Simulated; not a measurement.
# Ac2O3: photoexcited carriers and the lattice

What does a dense electron–hole plasma do to the lattice of Ac2O3?

Main program and level: unnamed code; DFT PBEsol, scalar-relativistic, plane waves, PAW.

The database entry behind the starting cell is an old determination (1949), so it need not match the best structure at ambient conditions.

### 1. The starting structure

The structure is trigonal, space group P-3m1 (No. 164). The conventional cell has a = 4.080 Å, b = 4.080 Å, c = 6.300 Å, α = 90.00°, β = 90.00°, γ = 120.00°. Ac has 7 O at 2.49 to 2.78 Å nearest. Nearest to O lie 6 Ac at 2.78 Å. Nearest to O lie 4 Ac at 2.49 to 2.50 Å. Farther neighbours and most contacts between anions are not listed.

### 2. The cell as tabulated

The cell keeps its given size, so that the results do not carry the functional's error in volume. The ions relax in it.

input.yaml

```yaml
crystal:
  lattice:
    - [4.08, 0.0, 0.0]
    - [-2.04, 3.533384, 0.0]
    - [0.0, 0.0, 6.3]
  atoms:
    - { symbol: Ac, position: [0.333333, 0.666667, 0.235] }
    - { symbol: Ac, position: [0.666667, 0.333333, 0.765] }
    - { symbol: O, position: [0.0, 0.0, 0.0] }
    - { symbol: O, position: [0.333333, 0.666667, 0.63] }
    - { symbol: O, position: [0.666667, 0.333333, 0.37] }
kpoints:
  mp_grid: { grid: [6, 6, 4] }
hamiltonian:
  xc: pbesol
scf:
  occupations: { method: gaussian, width: 0.02 }
output:
  forces: true
  stress: true
  eigenvalues: true
  populations: true
relax:
  adjacent_minimum: "off"
  f_tol: 0.001
  max_steps: 60
```

Started as:

```bash
$ dft run input.yaml --threads 4 --pin off --max-ram 9216MiB --backend cpu --events-out ev --progress --plain --runs-dir out
```

Numbers of over 12 decimals in the logs are rounded to 6 here.

Log:

```text
Warning: the atoms were moved onto the symmetric positions of the space group found under crystal.symmetry.tolerance 1.0e-5 (fractional; no operation is sought that the atoms, as they stand in a round, miss by more than twice it, and no atom is moved by as much as it), and the run uses the moved positions. Before a round's move an operation carried an atom to 4.08e-6 Å from where it should land, the largest such dist [...]
Warning: output.stress: scf.convergence.dr2_threshold = 1e-9 eV (the default of a walk held to its f_tol) is looser than the 5e-10 eV advised for a printed stress (1e-10 eV for each atom of the cell: 5). What an SCF threshold leaves in a stress goes as its square root, and in the free energy as the threshold itself, and one threshold admits the most on a small cell: [figures from the program's tests cut] Every solve  [...]
Ac: projections on atomic orbitals take those of the free atom [Xe 4f14] 5d10 5f0 6s2 6p6 6d1 7s2, of charge +0.00 (hamiltonian.pseudopotentials.projection_atoms); the dataset's partial waves leave at most 8.6e-6 of an orbital's norm unspanned inside its sphere
Engine: dft, aarch64-unknown-linux-gnu
Pseudopotentials: kind: paw
Pseudopotential: Ac, paw, valence charge 21, recommended cutoff 590 eV (normal), Ac.paw
Pseudopotential: O, paw, valence charge 6, recommended cutoff 420 eV (normal), O.paw
Functional definition: PBEsol
  exchange = pbesol_x
  correlation = pbesol_c
Crystal: 5 atoms, lattice volume = 90.822 Å³
Basis set: ecut = 590 eV, 2917 PW (Γ), exchange–correlation on 80×80×120 points (8 copies of the dense FFT grid, shifted against one another)
Bands: 36, of which v1, the nominal top of the filled ones, is band 30 counted from 1 (29 counted from 0)
Symmetry: 12 space group operations
Space group: P-3m1 (ITA 164), of the structure as read, at distance tolerance 4.5e-5 Å
k-points: 24 of 144
Non-local potential: Ac, projectors of the file, l = 0: 3, l = 1: 3, l = 2: 3, l = 3: 3
Non-local potential: O, projectors of the file, l = 0: 2, l = 1: 2, l = 2: 1
PAW form: soft (Blöchl's): semilocal exchange-correlation on the pseudo side does not see the compensation charge
PAW frozen core: Ac, regenerated for the run's functional, and the local potential with it (the file was generated under x = pbe(κ = 0.804, μ = 0.219515), c = pbe(β = 0.066725))
PAW frozen core: O, regenerated for the run's functional, and the local potential with it (the file was generated under x = pbe(κ = 0.804, μ = 0.219515), c = pbe(β = 0.066725))
PAW one-centre angular grid: Ac, 590 points (default); XC on 64 Gauss nodes
PAW one-centre angular grid: O, 110 points (default); XC on 64 Gauss nodes
Initial density: superposition of atomic densities (chi_scale 0.1, normalization cell, long waves kept (reshape's long-wave potential 0.07 eV rms))
Initial wavefunctions: pseudopotential atomic-orbital guess
Functional: x = pbesol(κ = 0.804, μ = 0.123457), c = pbesol(β = 0.046)
SCF iter   1: F=—  HF=-33410.505655 eV  |F-HF|=—  |Δ(HF+E_count)|=         —  Δρ=1.01e-1  dr2=9.33e0  ethr=3.10e-3  ⟨swp⟩=15.8  Hψ=5469  notcnv=0
preconditioner: auto → Resta (q_TF=auto, 2.546 Å⁻¹)  ε∞=4.6  [insulator: Δε(μ)=2.071 eV  Ē_g=12.335 eV  σ=0.020 eV  W_gap=1.00  n_scr=22 (ndim 8)  ℏωp=23.4 eV  f_vac=0.000  D(μ)=0.00/eV (n_scr^D=0)  ε∞_Penn≈4.6]
SCF iter   2: F=—  HF=-33408.713686 eV  |F-HF|=—  |Δ(HF+E_count)|=    1.79e0  Δρ=4.08e-2  dr2=1.82e0  ethr=3.10e-3  ⟨swp⟩=4.7  Hψ=2016  notcnv=0  defer=39
SCF iter   3: F=—  HF=-33408.380922 eV  |F-HF|=—  |Δ(HF+E_count)|=   3.33e-1  Δρ=1.84e-2  dr2=4.88e-1  ethr=3.03e-3  ⟨swp⟩=2.2  Hψ=1215  notcnv=0  defer=39
SCF iter   4: F=—  HF=-33408.260113 eV  |F-HF|=—  |Δ(HF+E_count)|=   1.21e-1  Δρ=5.92e-3  dr2=4.73e-2  ethr=8.13e-4  ⟨swp⟩=4.0  Hψ=1463  notcnv=0  defer=39
SCF iter   5: F=—  HF=-33408.259627 eV  |F-HF|=—  |Δ(HF+E_count)|=   4.86e-4  Δρ=4.65e-3  dr2=1.93e-2  ethr=7.88e-5  ⟨swp⟩=3.5  Hψ=1505  notcnv=0  defer=38
SCF iter   6: F=—  HF=-33408.258141 eV  |F-HF|=—  |Δ(HF+E_count)|=   1.49e-3  Δρ=1.13e-3  dr2=1.09e-3  ethr=3.22e-5  ⟨swp⟩=2.7  Hψ=1484  notcnv=0  defer=38
SCF iter   7: F=—  HF=-33408.259048 eV  |F-HF|=—  |Δ(HF+E_count)|=   9.07e-4  Δρ=2.32e-4  dr2=6.29e-5  ethr=1.81e-6  ⟨swp⟩=2.0  Hψ=1186  notcnv=0  defer=38
SCF iter   8: F=—  HF=-33408.259117 eV  |F-HF|=—  |Δ(HF+E_count)|=   6.94e-5  Δρ=7.11e-5  dr2=4.64e-6  ethr=1.05e-7  ⟨swp⟩=2.0  Hψ=1271  notcnv=0  defer=38
SCF iter   9: F=—  HF=-33408.259122 eV  |F-HF|=—  |Δ(HF+E_count)|=   4.99e-6  Δρ=1.65e-5  dr2=2.31e-7  ethr=7.74e-9  ⟨swp⟩=2.3  Hψ=1384  notcnv=0  defer=38
SCF iter  10: F=-33408.259122 eV  HF=-33408.259122 eV  |F-HF|=5.60e-10  |Δ(HF+E_count)|=   7.13e-8  Δρ=3.05e-6  dr2=6.08e-9  ethr=1.67e-10  ⟨swp⟩=17.0  Hψ=5575  notcnv=0
SCF 1 converged in 10 iterations: F = -33408.259122 eV  dr2 = 6.08e-9
  greatest PAW one-centre occupation: 0.994 electrons in one spin orbital (limit 2), on the Ac atom at site 1 (counted from 0), in its partial waves of l = 2
relax step   1: F+E_penalty+E_count = -33408.25912213 eV  Δ(F+E_penalty+E_count) = +0.000e0 eV  max|allowed force component| = 1.742e0 eV/Å  Δτ_max = 0.0000 Å  (10 SCF iters, dr2 threshold 1.00e-7 eV, accepted)
Initial density: handed on by an earlier stage of this run
Initial wavefunctions: those handed on with the density
iter 1 solved again at ethr=2.46e-3 eV; its pass at ethr=3.10e-3 eV (dr2=1.48e0 eV) is discarded
SCF iter   1: F=—  HF=-33408.466988 eV  |F-HF|=—  |Δ(HF+E_count)|=         —  Δρ=3.09e-2  dr2=1.53e0  ethr=2.46e-3  ⟨swp⟩=1.0  Hψ=5119  notcnv=0
preconditioner: auto → Resta (q_TF=auto, 2.546 Å⁻¹)  ε∞=4.1  [insulator: Δε(μ)=2.004 eV  Ē_g=13.280 eV  σ=0.020 eV  W_gap=1.00  n_scr=22 (ndim 8)  ℏωp=23.4 eV  f_vac=0.028  D(μ)=0.00/eV (n_scr^D=0)  ε∞_Penn≈4.1]
SCF iter   2: F=—  HF=-33408.141214 eV  |F-HF|=—  |Δ(HF+E_count)|=   3.26e-1  Δρ=1.55e-2  dr2=2.18e-1  ethr=2.46e-3  ⟨swp⟩=3.4  Hψ=1424  notcnv=0  defer=4
SCF iter   3: F=—  HF=-33408.093355 eV  |F-HF|=—  |Δ(HF+E_count)|=   4.79e-2  Δρ=8.77e-3  dr2=7.29e-2  ethr=3.64e-4  ⟨swp⟩=3.1  Hψ=1628  notcnv=0  defer=38
SCF iter   4: F=—  HF=-33408.080260 eV  |F-HF|=—  |Δ(HF+E_count)|=   1.31e-2  Δρ=2.14e-3  dr2=2.72e-3  ethr=1.21e-4  ⟨swp⟩=3.4  Hψ=1383  notcnv=0  defer=38
SCF iter   5: F=—  HF=-33408.080297 eV  |F-HF|=—  |Δ(HF+E_count)|=   3.66e-5  Δρ=8.80e-4  dr2=5.87e-4  ethr=4.53e-6  ⟨swp⟩=3.5  Hψ=1892  notcnv=0  defer=35
SCF iter   6: F=—  HF=-33408.080352 eV  |F-HF|=—  |Δ(HF+E_count)|=   5.55e-5  Δρ=3.00e-4  dr2=1.00e-4  ethr=1.67e-7  ⟨swp⟩=13.8  Hψ=5374  notcnv=0
SCF iter   7: F=-33408.080410 eV  HF=-33408.080405 eV  |F-HF|=5.15e-6  |Δ(HF+E_count)|=   5.26e-5  Δρ=6.84e-5  dr2=5.76e-6  ethr=1.67e-7  ⟨swp⟩=6.2  Hψ=3883  notcnv=0
SCF 2 converged in 7 iterations: F = -33408.080410 eV  dr2 = 5.76e-6
relax step   2: F+E_penalty+E_count = -33408.08041011 eV  Δ(F+E_penalty+E_count) = +1.787e-1 eV  max|allowed force component| = 2.890e0 eV/Å  Δτ_max = 0.1950 Å  (7 SCF iters, dr2 threshold 1.00e-4 eV, rejected (line search))
iter 1 solved again at ethr=9.90e-4 eV; its pass at ethr=3.10e-3 eV (dr2=5.94e-1 eV) is discarded
SCF iter   1: F=—  HF=-33408.592114 eV  |F-HF|=—  |Δ(HF+E_count)|=         —  Δρ=1.98e-2  dr2=5.97e-1  ethr=9.90e-4  ⟨swp⟩=1.0  Hψ=4681  notcnv=0  defer=14
preconditioner: auto → Resta (q_TF=auto, 2.546 Å⁻¹)  ε∞=4.2  [insulator: Δε(μ)=3.307 eV  Ē_g=13.014 eV  σ=0.020 eV  W_gap=1.00  n_scr=22 (ndim 8)  ℏωp=23.4 eV  f_vac=0.048  D(μ)=0.00/eV (n_scr^D=0)  ε∞_Penn≈4.2]
SCF iter   2: F=—  HF=-33408.471872 eV  |F-HF|=—  |Δ(HF+E_count)|=   1.20e-1  Δρ=9.40e-3  dr2=7.05e-2  ethr=9.90e-4  ⟨swp⟩=3.0  Hψ=1322  notcnv=0  defer=14
SCF iter   3: F=—  HF=-33408.456039 eV  |F-HF|=—  |Δ(HF+E_count)|=   1.58e-2  Δρ=4.46e-3  dr2=1.92e-2  ethr=1.17e-4  ⟨swp⟩=3.1  Hψ=1572  notcnv=0  defer=35
SCF iter   4: F=—  HF=-33408.452712 eV  |F-HF|=—  |Δ(HF+E_count)|=   3.33e-3  Δρ=1.14e-3  dr2=5.90e-4  ethr=3.20e-5  ⟨swp⟩=3.1  Hψ=1361  notcnv=0  defer=35
SCF iter   5: F=—  HF=-33408.452832 eV  |F-HF|=—  |Δ(HF+E_count)|=   1.20e-4  Δρ=4.70e-4  dr2=1.54e-4  ethr=9.84e-7  ⟨swp⟩=2.7  Hψ=1445  notcnv=0  defer=35
SCF iter   6: F=—  HF=-33408.452893 eV  |F-HF|=—  |Δ(HF+E_count)|=   6.13e-5  Δρ=1.48e-4  dr2=2.33e-5  ethr=2.57e-7  ⟨swp⟩=2.0  Hψ=1163  notcnv=0  defer=35
SCF iter   7: F=—  HF=-33408.452931 eV  |F-HF|=—  |Δ(HF+E_count)|=   3.72e-5  Δρ=3.27e-5  dr2=1.48e-6  ethr=3.88e-8  ⟨swp⟩=2.0  Hψ=1236  notcnv=0  defer=35
SCF iter   8: F=-33408.452932 eV  HF=-33408.452932 eV  |F-HF|=4.07e-8  |Δ(HF+E_count)|=   1.57e-6  Δρ=7.64e-6  dr2=7.99e-8  ethr=1.67e-10  ⟨swp⟩=13.2  Hψ=4973  notcnv=0
SCF 3 converged in 8 iterations: F = -33408.452932 eV  dr2 = 7.99e-8
relax step   3: F+E_penalty+E_count = -33408.45293219 eV  Δ(F+E_penalty+E_count) = -1.938e-1 eV  max|allowed force component| = 1.648e-1 eV/Å  Δτ_max = 0.0805 Å  (8 SCF iters, dr2 threshold 1.00e-7 eV, accepted)
[...]
relax step   4: F+E_penalty+E_count = -33408.45530701 eV  Δ(F+E_penalty+E_count) = -2.375e-3 eV  max|allowed force component| = 1.338e-1 eV/Å  Δτ_max = 0.0052 Å  (4 SCF iters, dr2 threshold 1.70e-6 eV, accepted)
[...]
relax step   5: F+E_penalty+E_count = -33408.45880978 eV  Δ(F+E_penalty+E_count) = -3.503e-3 eV  max|allowed force component| = 7.984e-3 eV/Å  Δτ_max = 0.0197 Å  (6 SCF iters, dr2 threshold 1.12e-6 eV, accepted)
[...]
relax step   6: F+E_penalty+E_count = -33408.45881902 eV  Δ(F+E_penalty+E_count) = -9.240e-6 eV  max|allowed force component| = 5.027e-4 eV/Å  Δτ_max = 0.0012 Å  (5 SCF iters, dr2 threshold 3.98e-9 eV, accepted)
iter 1 solved again at ethr=3.16e-12 eV; its pass at ethr=3.10e-3 eV (dr2=1.90e-9 eV) is discarded
SCF iter   1: F=—  HF=-33408.458815 eV  |F-HF|=—  |Δ(HF+E_count)|=         —  Δρ=1.45e-6  dr2=1.90e-9  ethr=3.16e-12  ⟨swp⟩=2.1  Hψ=2584  notcnv=0
SCF iter   2: F=-33408.458819 eV  HF=-33408.458819 eV  |F-HF|=6.77e-10  |Δ(HF+E_count)|=   4.08e-6  Δρ=8.45e-7  dr2=9.41e-10  ethr=1.67e-12  ⟨swp⟩=3.0  Hψ=3387  notcnv=0
SCF 7 converged in 2 iterations: F = -33408.458819 eV  dr2 = 9.41e-10
relax step   7: F+E_penalty+E_count = -33408.45881903 eV  Δ(F+E_penalty+E_count) = -2.256e-10 eV  max|allowed force component| = 5.133e-4 eV/Å  Δτ_max = 0.0000 Å  (2 SCF iters, accepted)
SCF converged after 2 iterations
Free energy (F): -33408.458819 eV
Harris-Foulkes:  -33408.458819 eV  (|F-HF|=6.77e-10)
Internal energy: -33408.458819 eV  (E = F + TS)
E sigma→0 (E₀):  -33408.458819 eV
Fermi energy:    13.533876 eV
--- Per-component energies (eV) ---
  E_band       = -1094.887498
  E_kinetic    = 1323.393000
  E_local      = -7016.407364  (includes V_loc(G=0)·N_el)
  E_nonlocal   = 1414.504342
  E_hartree    = 2449.104284
  E_xc         = -1450.423567
  E_vxc        = -733.727186  (∫ρ·V_xc dr)
  E_paw        = -23414.367600  (= ΣΔE_a)
  E_vpaw       = -980.861698  (= ΣTr[D̂ρ^β])
  E_aug_tail   = 0.002121  (compensation charges beyond the density's cutoff)
  E_ewald      = -6714.845517
  E_core_change = 0.581482  (= ΣΔE_core)
  E_smearing   = -0.000000  (= −TS)
  E_closure    = -0.000000  (closes the sum)
  Σ components = -33408.458819   (vs F -33408.458819, Δ=0.00e0)
--- Forces (eV/Å), atoms counted from 1 ---
  atom   1  Ac    -0.00000000     0.00000000     0.00051330
  atom   2  Ac     0.00000000    -0.00000000    -0.00051330
  atom   3  O      0.00000000    -0.00000000     0.00000000
  atom   4  O      0.00000000     0.00000000    -0.00001657
  atom   5  O      0.00000000    -0.00000000     0.00001657
  max |Σ_I F_I| component: 2.78e-17 eV/Å
--- Stress (GPa, compression-positive) ---
       -2.008768      -0.000000      -0.000000
       -0.000000      -2.008768      -0.000000
       -0.000000      -0.000000      -1.919884
  P = ⅓ Tr σ = -1.9791 GPa (-19.791 kbar)
--- Band table (eV; the first three rows and the last of 24) ---
  k-point 0: bands = [... 26 lower, 9.9313, 11.3255, 11.3255, 11.5506, 15.2585, 16.8404, 16.8404, 17.1398, ... 2 higher]
  k-point 1: bands = [... 26 lower, 10.3347, 11.1699, 11.3904, 11.3904, 15.8587, 17.0055, 17.0055, 17.3248, ... 2 higher]
  k-point 2: bands = [... 26 lower, 10.4784, 10.7959, 11.4612, 11.4612, 16.7087, 17.2030, 17.2030, 17.3645, ... 2 higher]
  k-point 23: bands = [... 26 lower, 11.4628, 11.5577, 11.5577, 11.6004, 16.1548, 17.1997, 17.6903, 17.6903, ... 2 higher]
--- Relaxed structure (7 steps of the walk, 6 accepted, 0 SCFs on fresh bases) ---
  F+E_penalty+E_count = -33408.45881903 eV   max|allowed force component| = 5.133e-4 eV/Å
  atoms:
    - { symbol: Ac, position: [0.333333, 0.666667, 0.245956] }
    - { symbol: Ac, position: [0.666667, 0.333333, 0.754044] }
    - { symbol: O, position: [0, 0, 0] }
    - { symbol: O, position: [0.333333, 0.666667, 0.643632] }
    - { symbol: O, position: [0.666667, 0.333333, 0.356368] }
--- Löwdin populations: 5 sites ---
  site symbol       q [e]
     0     Ac     20.3205
     1     Ac     20.3205
     2      O      6.5194
     3      O      6.3826
     4      O      6.3826
  spilling = 0.001243 (of n_electrons = 60.000000)
```

It took 20 s on 4 threads of Arm Neoverse V1, shared host; peak memory 0.66 GiB; 77 s of CPU time.

Step by step:

| step | energy less that of the first step (eV) | largest force component (eV/Å) |
| --- | --- | --- |
| 1 | 0.0000 | 1.7420 |
| 2 | 0.1787 | 2.8903 |
| 3 | -0.1938 | 0.1648 |
| 4 | -0.1962 | 0.1338 |
| 5 | -0.1997 | 0.0080 |
| 6 | -0.1997 | 0.0005 |
| 7 | -0.1997 | 0.0005 |

Relaxation step 2 was tried and not accepted.

The run keeps the 12 symmetry operations that it works with, so distortions that break them were not tested.

The atoms that moved most (Å):

```csv
atom,dx,dy,dz,length
O4,0.000,0.000,0.086,0.086
O5,0.000,0.000,-0.086,0.086
Ac1,0.000,0.000,0.069,0.069
Ac2,0.000,0.000,-0.069,0.069
```

Final coordinates:

```cif
data_structure
_symmetry_space_group_name_H-M 'P 1'
_symmetry_Int_Tables_number 1
_cell_length_a 4.0800
_cell_length_b 4.0800
_cell_length_c 6.3000
_cell_angle_alpha 90.000
_cell_angle_beta 90.000
_cell_angle_gamma 120.000
_cell_volume 90.82
loop_
_atom_site_label
_atom_site_type_symbol
_atom_site_fract_x
_atom_site_fract_y
_atom_site_fract_z
_atom_site_occupancy
Ac1 Ac 0.33333 0.66667 0.24596 1
Ac2 Ac 0.66667 0.33333 0.75404 1
O3 O 0.00000 0.00000 0.00000 1
O4 O 0.33333 0.66667 0.64363 1
O5 O 0.66667 0.33333 0.35637 1
```

This step gave:

```
free energy                         : -33408.4588 eV
pressure                            : -1.979 GPa
energy per atom                     : -6681.6918 eV
volume per atom                     : 18.16 Å³/atom
VBM k                               : 0, -0.5, -0.5
CBM k                               : 0, 0, 0
gap on the ground-state mesh        : 3.449 eV
direct gap on the ground-state mesh : 3.708 eV
```

The relaxation ends 40 meV an atom lower, with a largest force component of 5.1e-4 eV/Å.

### 3. Ground state, excited electrons 0 e/cell

A single point: the atoms stay put, and the electrons are solved self-consistently.

input.yaml

```yaml
crystal:
  lattice:
    - [4.0800002036, 0.0, 0.0]
    - [-2.0400001018, 3.5333838237, 0.0]
    - [0.0, 0.0, 6.3]
  atoms:
    - { symbol: Ac, position: [0.3333333333, 0.6666666667, 0.2459560905] }
    - { symbol: Ac, position: [0.6666666667, 0.3333333333, 0.7540439095] }
    - { symbol: O, position: [0.0, 0.0, 0.0] }
    - { symbol: O, position: [0.3333333333, 0.6666666667, 0.6436315944] }
    - { symbol: O, position: [0.6666666667, 0.3333333333, 0.3563684056] }
kpoints:
  mp_grid: { grid: [9, 9, 6] }
hamiltonian:
  xc: pbesol
scf:
  occupations: { method: fermi_dirac, width: 0.026 }
  n_extra_bands: 11
output:
  forces: true
  stress: true
  eigenvalues: true
  populations: true
```

Log:

```text
[...]
Crystal: 5 atoms, lattice volume = 90.822 Å³
Basis set: ecut = 590 eV, 2917 PW (Γ), exchange–correlation on 80×80×120 points (8 copies of the dense FFT grid, shifted against one another)
Bands: 41, of which v1, the nominal top of the filled ones, is band 30 counted from 1 (29 counted from 0)
Symmetry: 12 space group operations
[...]
k-points: 62 of 486
[...]
SCF iter   1: F=—  HF=-33410.620356 eV  |F-HF|=—  |Δ(HF+E_count)|=         —  Δρ=9.82e-2  dr2=8.73e0  ethr=3.10e-3  ⟨swp⟩=12.7  Hψ=16292  notcnv=0  defer=14
[...]
SCF iter   9: F=-33408.458845 eV  HF=-33408.458845 eV  |F-HF|=2.90e-9  |Δ(HF+E_count)|=   5.08e-8  Δρ=3.43e-6  dr2=9.35e-9  ethr=1.67e-10  ⟨swp⟩=20.2  Hψ=19690  notcnv=0
SCF 1 converged in 9 iterations: F = -33408.458845 eV  dr2 = 9.35e-9
[...]
SCF converged after 9 iterations
Free energy (F): -33408.458845 eV
[...]
Internal energy: -33408.458845 eV  (E = F + TS)
E sigma→0 (E₀):  -33408.458845 eV
Fermi energy:    13.576209 eV
[...]
--- Forces (eV/Å), atoms counted from 1 ---
  atom   1  Ac     0.00000000    -0.00000000     0.00071383
  atom   2  Ac     0.00000000     0.00000000    -0.00071383
  atom   3  O     -0.00000000     0.00000000     0.00000000
  atom   4  O      0.00000000    -0.00000000    -0.00000353
  atom   5  O      0.00000000     0.00000000     0.00000353
  max |Σ_I F_I| component: 1.85e-17 eV/Å
--- Stress (GPa, compression-positive) ---
       -2.008641      -0.000000      -0.000000
       -0.000000      -2.008641      -0.000000
       -0.000000      -0.000000      -1.919649
  P = ⅓ Tr σ = -1.9790 GPa (-19.790 kbar)
--- Band table (eV; the first three rows and the last of 62) ---
  k-point 0: bands = [... 26 lower, 9.9313, 11.3254, 11.3254, 11.5506, 15.2584, 16.8403, 16.8403, 17.1398, ... 7 higher]
  k-point 1: bands = [... 26 lower, 10.2228, 11.3569, 11.3571, 11.3571, 15.5541, 16.9199, 16.9199, 17.1949, ... 7 higher]
  k-point 2: bands = [... 26 lower, 10.4143, 10.9848, 11.4251, 11.4251, 16.1987, 17.0989, 17.0989, 17.5429, ... 7 higher]
  k-point 61: bands = [... 26 lower, 11.4628, 11.5576, 11.5576, 11.6003, 16.1548, 17.1997, 17.6903, 17.6903, ... 7 higher]
--- Löwdin populations: 5 sites ---
  site symbol       q [e]
     0     Ac     20.3205
     1     Ac     20.3205
     2      O      6.5193
     3      O      6.3825
     4      O      6.3825
  spilling = 0.001242 (of n_electrons = 60.000000)
```

The job ended after 11 s (4 threads; peak memory 0.77 GiB).

Reading the cycles: dr2 is the Hartree energy of the density residual (eV), the measure of convergence; HF is the Harris–Foulkes estimate of the energy, which meets the free energy F at convergence.

Numbers from this step:

```
VBM k                        : 0.3333, 0.3333, 0
gap on the ground-state mesh : 3.455 eV
```

At this level the gap is 3.46 eV on the k-mesh of the self-consistent run, which can miss the band edges.

(Continued in part 2 of 2.)

[Launcher and loader lines and one remark on files are left out of these logs.]

[Logs are printed without paths, hosts, clocks, repeated set-up lines and the standing remarks that a program may print on its own settings, such as how far it seeks lower states.]

[Hosts, paths, dates, database ids (printed as entryN), source tags and the programs' standing remarks are cut or masked in the printed files.]
